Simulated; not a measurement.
Computed results, one entry a study.

**A ladder of settings on fluorite-type ScH2, an end member of the LuH2–ScH2 series (96 atoms)**

The cell holds 96 atoms: 32 Sc and 64 H. Its edges and angles: a = 9.566 Å, b = 9.566 Å, c = 9.566 Å, α = 90.0°, β = 90.0°, γ = 90.0°. It derives from LuH2 (fluorite-type), repeated 2×2×2. fluorite-type LuH2, 2 x 2 x 2 conventional cells, 32 of 32 Lu sites given to Sc at random (x = 1.000), lattice by Vegard's rule (a = 4.783 A); not relaxed, displaced by a Gaussian of 0.02 A.

* method: Kohn-Sham DFT, PBE, PAW (set soft_2), plane waves (and 3 further levels or steps)
* program: unnamed code
* settings of one run: cutoff 420 eV, 2×2×2 k-mesh, Gaussian occupations, smearing width 0.05 eV
* cost: 8 runs, 22 min in all on 4 threads of Arm Neoverse N1, shared host (the runs of this entry)
* notes: The geometry was built by rule, was displaced at random and isn’t relaxed at this level: its force components are 0.14 eV/Å r.m.s.
* free energy per atom: -723.1940 eV/atom
* density: 2.851 g/cm³
* pressure: -0.5238 GPa
* r.m.s. force component: 0.1358 eV/Å
* wall time of the 8 DFT runs: 22 min

Tightening the reference moves its forces by 0.014 % with the preset high at the same cutoff, within the tolerance. No finished run tests a higher cutoff or a denser k-mesh on its own, so convergence there is open, and in a cell without a clear gap sampling can be the largest error. Of the other numerical variants, cutoff 250 eV (4.8 %) and Γ point alone (53 %) lie over 1 %. Among the changes of functional, dispersion, potentials or spin set against this reference that can be judged, functional PBEsol moves the forces most, by 2.0 meV/Å r.m.s. (1.4 %). Left aside here: hamiltonian.hubbard.double_counting = "amf", hamiltonian.hubbard.sites = [{"species": "Sc", "l": "d", "u_eff": 1.0}] and kpoints.mp_grid.shift = [0.5, 0.5, 0.5] (43 meV/Å).

[Hosts, paths, dates, database ids (printed as entryN), source tags and the programs' standing remarks are cut or masked in the printed files.]
